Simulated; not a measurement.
# ZnO (P6_3mc): Mg_Zn, q = 0, part 2 of 2

Aim: the structure, spin and electronic states of Mg_Zn in ZnO (P6_3mc) with charge 0. The model is a cell of 72 host atoms with 1 Zn taken out and 1 Mg put in.

Plane-wave PAW DFT, PBE; relaxation and single points of a defect supercell.

So far: Starting point; Relaxation, PBE.

### 3. Levels and charges at this geometry

Level of this step: plane-wave PAW DFT, PBE; single point of a neutral defect supercell on the structure relaxed with PBE; PAW set soft_1.

The relaxed structure is kept and the sampling changed to a 2×2×2 shifted mesh. This run also reports how far each state near the gap is spread.

The sampling is now a 2×2×2 shifted mesh.

q0.point/input.yaml reads:

```yaml
crystal:
  checkpoint: "../q0.relax_smeared.run"
  host: checkpoint
basis:
  ecutwfc: 420
  xc_grid: 2
hamiltonian:
  xc: pbe
  pseudopotentials: { kind: paw, paw: { folder: soft_1 } }
kpoints:
  mp_grid: { grid: [2, 2, 2], shift: [0.5, 0.5, 0.5] }
scf:
  occupations: { method: fermi_dirac, width: 0.01 }
  max_iter: 80
output:
  forces: true
  eigenvalues: true
  charged_corrections:
    epsilon: [5.21, 5.21, 5.27]
    static_epsilon: [10.46, 10.46, 11.47]
    defect_position: [0.444444, 0.555556, 0.000729]
  eigenstates: { localisation: true }
  populations: true
  band_densities: [{ bands: [v1, v1] }, { bands: [c1, c1] }]
  write_density: true
  write_potential: true
  volumetric_format: npy
checkpoint:
  read: "../q0.relax_smeared.run"
  write: "../q0.point.run"
  compress: false
  write_wavefunctions: false
  write_every: 100000
```

Launch:

```bash
$ dft run input.yaml --threads 4 --pin off --max-ram 7536MiB --backend cpu --events-out ev --progress --plain --runs-dir out
```

Numbers of over 12 decimals in the logs are rounded to 6 here.

The program printed:

```text
[...]
Warning: at least one further symmetry operation maps every atom of the structure, as the run holds it, onto an atom to within 3.22e-5 (fractional), and is not used: no operation is sought that the atoms, as the run holds them, miss by more than 2.00e-5, [...]
crystal.checkpoint: the structure is that of <dir>, a `relax` run, at its step 4: its result, under pbe at a charge of 0 e; 72 atoms read, 0 with a starting moment; crystal.structure_sha256 for this input is
[...]
Crystal: 72 atoms, lattice volume = 887.815 Å³
Basis set: ecut = 420 eV, 17399 PW (Γ), exchange–correlation on 144×144×144 points (8 copies of the dense FFT grid, shifted against one another)
Bands: 395, of which v1, the nominal top of the filled ones, is band 323 counted from 1 (322 counted from 0)
Symmetry: 1 space group operations
[...]
k-points: 4 of 8 (time reversal used)
[...]
Stability of the state it starts from, as read at its close in the unpolarized treatment: not read negative (Ritz values of 1 − χ₀K, real part plus size of imaginary part, from 1.1 to 1.2, by its mixing steps under no symmetry)
[...]
iter 1 solved again at ethr=1.67e-5 eV; its pass at ethr=3.10e-3 eV (dr2=1.08e-1 eV) is discarded
[...]
SCF iter   9: F=-138533.882239 eV  HF=-138533.882239 eV  |F-HF|=4.66e-9  |Δ(HF+E_count)|=   1.45e-7  Δρ=2.00e-6  dr2=3.16e-8  ethr=1.55e-11  ⟨swp⟩=8.8  Hψ=9746  notcnv=0
SCF 1 converged in 9 iterations: F = -138533.882239 eV  dr2 = 3.16e-8
[...]
SCF converged after 9 iterations
Free energy (F): -138533.882239 eV
[...]
Internal energy: -138533.882239 eV  (E = F + TS)
E sigma→0 (E₀):  -138533.882239 eV
Fermi energy:    7.378420 eV
[...]
--- Forces (eV/Å), atoms counted from 1 ---
  atom   1  Zn    -0.00013891     0.00137084    -0.02034265
  atom   2  Zn     0.00779003     0.00029362    -0.01511270
  [... 6 atoms left out ...]
  atom   9  Zn     0.00091923     0.00098307    -0.02096275
  [... 3 atoms left out ...]
  atom  13  Zn     0.00369416     0.00228357    -0.01014254
  [... 2 atoms left out ...]
  atom  16  O     -0.02524504    -0.01536369    -0.01086663
  [... 16 atoms left out ...]
  atom  33  Zn    -0.00182117     0.00088718    -0.02124252
  atom  34  Mg    -0.00046234     0.00023722     0.02004602
  atom  35  O      0.00006115    -0.00010072     0.03923305
  [... 4 atoms left out ...]
  atom  40  O      0.02592687    -0.01481492    -0.01094563
  atom  41  Zn    -0.00044905    -0.00142886    -0.02121253
  [... 3 atoms left out ...]
  atom  45  Zn    -0.00018567    -0.00462406    -0.01016105
  [... 2 atoms left out ...]
  atom  48  O      0.00066232     0.02963818    -0.01100543
  [... 24 atoms left out ...]
  max |Σ_I F_I| component: 1.01e-4 eV/Å
--- Band table (eV) ---
[...]
[... further k-points left out ...]
--- Löwdin populations: 72 sites ---
  site symbol       q [e]
     0     Zn     10.5618
     1     Zn     10.5631
  [... 6 atoms left out ...]
     8     Zn     10.5632
  [... 3 atoms left out ...]
    12     Zn     10.5636
  [... 2 atoms left out ...]
    15      O      7.3027
  [... 16 atoms left out ...]
    32     Zn     10.5632
    33     Mg      8.4439
    34      O      7.3012
  [... 4 atoms left out ...]
    39      O      7.3029
    40     Zn     10.5632
  [... 3 atoms left out ...]
    44     Zn     10.5636
  [... 2 atoms left out ...]
    47      O      7.3027
  [... 24 atoms left out ...]
  spilling = 0.009306 (of n_electrons = 646.000000)
--- Band densities, each state counted as filled ---
  window                                       electrons  max residual (eV)  cut levels
  bands: [v1, v1]                               2.000000             1.2e-9           0
  bands: [c1, c1]                               2.000000             1.3e-4           0
```

The job ended after 2.9 min (4 threads of Arm Neoverse V1, shared host; peak memory 4.8 GiB).

The column dr2 measures how far the density is from self-consistency, as an energy; F and HF (Harris–Foulkes) agree once it is small.

Under PBE at a 2×2×2 shifted mesh the largest force component on this structure is 0.04 eV/Å.

From eigenstates.tsv, first k-point; energies on the run's zero. The participation number counts the atoms that a state is spread over, of 72; bands count from 0.

```csv
spin,band,energy (eV),occupation,participation,largest share on,share
both,317,6.188,2.00,46.2,O39,0.04
both,318,6.215,2.00,47.0,O28,0.04
both,319,6.230,2.00,58.5,O63,0.03
both,320,6.240,2.00,52.7,O36,0.04
both,321,6.366,2.00,59.4,O56,0.02
both,322,6.425,2.00,60.0,O68,0.02
both,323,8.792,0.00,70.5,O55,0.02
both,324,9.601,0.00,59.9,O32,0.02
both,325,9.640,0.00,59.6,Zn38,0.03
both,326,9.895,0.00,69.6,O7,0.02
both,327,10.476,0.00,56.9,O32,0.03
```

Under PBE at the first k-point of a 2×2×2 shifted mesh, the highest filled state is spread over 60 of 72 atoms, and the lowest empty one, 2.37 eV above it, is spread over 71 of 72 atoms.

Valence electrons by atom (Löwdin), nearest atoms first, with the excess over far atoms of the same element, which can also hold differences between inequivalent host sites (the log counts sites from 0):

```csv
atom,distance from the centre (Å),electrons,excess
Mg34,0.01,8.444,-
O35,1.98,7.301,0.030
O48,1.99,7.303,0.032
O16,1.99,7.303,0.032
O40,1.99,7.303,0.032
Zn41,3.25,10.563,0.002
Zn9,3.25,10.563,0.002
Zn33,3.25,10.563,0.002
```

Smooth density of the highest filled band in the ac plane at fractional y = 0.556, through the centre, with atoms of Zn and O and Mg within 0.45 Å of it.

Ten steps, logarithmic in the rise over the least value, from '_' (0.000 Å⁻³) to '@' (0.056 Å⁻³), each cell a mean:
```
..::++##++....::::....________..::::::..--**##--..::--::
..__________::----::..________..::--::..________..------
..__________........____________......____________..::::
________________________________________________________
__________________________________..________________..__
..::::..::::........::::..::::..........::..::--........
::++######++::____..==######**--..__..--**######==..____
--**%%@@%%++::____::++%%%%%%**--..__..==##@@@@##==..____
::====--==--..____..--==--==--..____..::====--==::..____
________________________________________________________
__::--==--..________..--====::__________::====::..______
..==%%@@##--........::##@@%%==..........++@@@@**::......
..--**%%**::::----::..++####::..------..==##%%==..::----
::________..::====--..________::--==--..________..--====
..__________..::::..__________..::::::..________..::::::
________________________________________________________
__________________________________..________________..__
..::::..::::......__....__..............::....::........
::++######++::____..--******++::____..--**####**==..____
--**%%@@%%++::____::++##%%%%**--____..==##@@@@##==..____
::--==::==--..____..--==--==--::____..::====--==::..____
____________________....____..__________________________
__..::--::..____________________________::----::________
__--##@@##::__....______________....__..++%%%%++........
```
Columns run along a (9.8 Å), rows up along c (10.6 Å). Atoms in or near the plane, at fractional coordinates: Zn at (0.11, 0.00), O at (0.11, 0.19), Zn at (0.11, 0.50), O at (0.11, 0.69), Mg at (0.44, 0.00), O at (0.44, 0.19), Zn at (0.44, 0.50), O at (0.44, 0.69), Zn at (0.78, 0.00), O at (0.78, 0.19), Zn at (0.78, 0.50), O at (0.78, 0.69).

Smooth density of the lowest empty band in the ac plane at fractional y = 0.556, through the centre, with atoms of Zn and O and Mg within 0.45 Å of it.

Ten steps, logarithmic in the rise over the least value, from '0' (0.05 × 1e-2 Å⁻³) to '9' (3.38 × 1e-2 Å⁻³), each cell a mean:
```
2234322111001001111224422111
1333321111111111110133332110
2334321111222222111234432111
3333333333222233333333333333
3221234444311123444321123444
3134213443124312444223422444
1489732342379851343168962243
1599841331389951232169972233
1256512332156621232136641233
3211223333221123333321123333
4433344333433344333433334433
3346433223336533222335634322
2335332111234432111234433111
1344431111234432110234432111
2344432111234432111234432111
3333333333322333333333333333
3211234443210023444321123444
3134313443024302444224422444
1489732332279841333168961243
1599841331379851232169972232
1256512232145521232136641233
3221223332211112233221123333
4432343332210012233432234333
3346433222101102222335634322
```
Columns run along a (9.8 Å), rows up along c (10.6 Å). Atoms in or near the plane, at fractional coordinates: Zn at (0.11, 0.00), O at (0.11, 0.19), Zn at (0.11, 0.50), O at (0.11, 0.69), Mg at (0.44, 0.00), O at (0.44, 0.19), Zn at (0.44, 0.50), O at (0.44, 0.69), Zn at (0.78, 0.00), O at (0.78, 0.19), Zn at (0.78, 0.50), O at (0.78, 0.69).

Valence density in the ac plane at fractional y = 0.556, through the centre, with atoms of Zn and O and Mg within 0.45 Å of it. It is the smooth field of the valence electrons, not physical close to the nuclei.

Values in e/Å³, 13 rows by 16 columns, each cell a mean:
```
 0  5  4  0  0  0  2  6  0  0  0  1  7  2  0  0
 0  0  0  0  0  0  0  0  0  0  0  0  0  0  0  0
 0  0  0  0  0  0  0  0  0  0  0  0  0  0  0  0
 1  3  3  0  0  0  2  4  1  0  0  1  4  2  0  0
 0  3  2  0  0  0  2  3  1  0  0  1  3  1  0  0
 0  2  2  0  0  0  1  3  0  0  0  1  3  1  0  0
 1 13 11  0  0  0  6 18  1  0  0  2 19  4  0  0
 0  1  1  0  0  0  0  1  0  0  0  0  1  0  0  0
 0  0  0  0  0  0  0  0  0  0  0  0  0  0  0  0
 0  1  1  0  0  0  1  1  0  0  0  0  1  1  0  0
 1  5  4  1  0  0  3  6  1  0  0  1  6  2  0  0
 0  1  1  0  0  0  1  1  0  0  0  0  1  1  0  0
 0 10  8  0  0  0  4 11  1  0  0  2 15  3  0  0
```
Columns run along a (9.8 Å), rows up along c (10.6 Å). Atoms in or near the plane, at fractional coordinates: Zn at (0.11, 0.00), O at (0.11, 0.19), Zn at (0.11, 0.50), O at (0.11, 0.69), Mg at (0.44, 0.00), O at (0.44, 0.19), Zn at (0.44, 0.50), O at (0.44, 0.69), Zn at (0.78, 0.00), O at (0.78, 0.19), Zn at (0.78, 0.50), O at (0.78, 0.69).

### 4. Outcome

| Item | Value |
| --- | --- |
| charge | 0 |
| total moment | none, the run has no spin polarisation |
| energy gained in the first finished relaxation of this state as set up | 0.32 eV, from the randomly displaced start |
| largest displacement from the ideal sites | 0.03 Å |
| neighbours of Mg34 | O 1.98, O 1.98, O 1.98, O 1.99, Zn 3.24, Zn 3.24, Zn 3.24, O 3.26, Zn 3.26, Zn 3.26, Zn 3.26, Zn 3.28, Zn 3.28, Zn 3.28 Å |
| move of Mg34 off its site | 0.01 Å |
| highest filled state at the first k-point | spread over 60 of 72 atoms |
| lowest empty state at the first k-point | 2.37 eV above it, spread over 71 of 72 atoms |

What this shows: At charge 0 the cell relaxes by 0.32 eV from its start (a figure that depends in part on that start) in its first finished relaxation; after the last one (PBE) atoms stand up to 0.03 Å from the ideal sites; at the first k-point the highest filled state is spread over 60 of 72 atoms and the lowest empty one lies 2.37 eV above it. place-levels (PBE) holds charge 0 at 0 μB (lowest) and 2 μB (1.99 eV over the lowest). The energy fell by 0.325 eV from the randomly displaced start; against the sites as typed, O35 ends farthest off, by 0.03 Å, once the mean shift is taken out. Keep in mind: PBE makes the gap too small and tends to spread out bound carriers.

[Logs are printed without paths, hosts, clocks, repeated set-up lines and the standing remarks that a program may print on its own settings, such as how far it seeks lower states.]

[Hosts, paths, dates, database ids (printed as entryN), source tags and the programs' standing remarks are cut or masked in the printed files.]

[A defect's name tells the site on which it was built; relaxed atoms can leave that site.]

[For some hosts the program warned that the k-mesh of the response run may be too coarse for force constants and the static dielectric constant; such warnings are not shown here.]
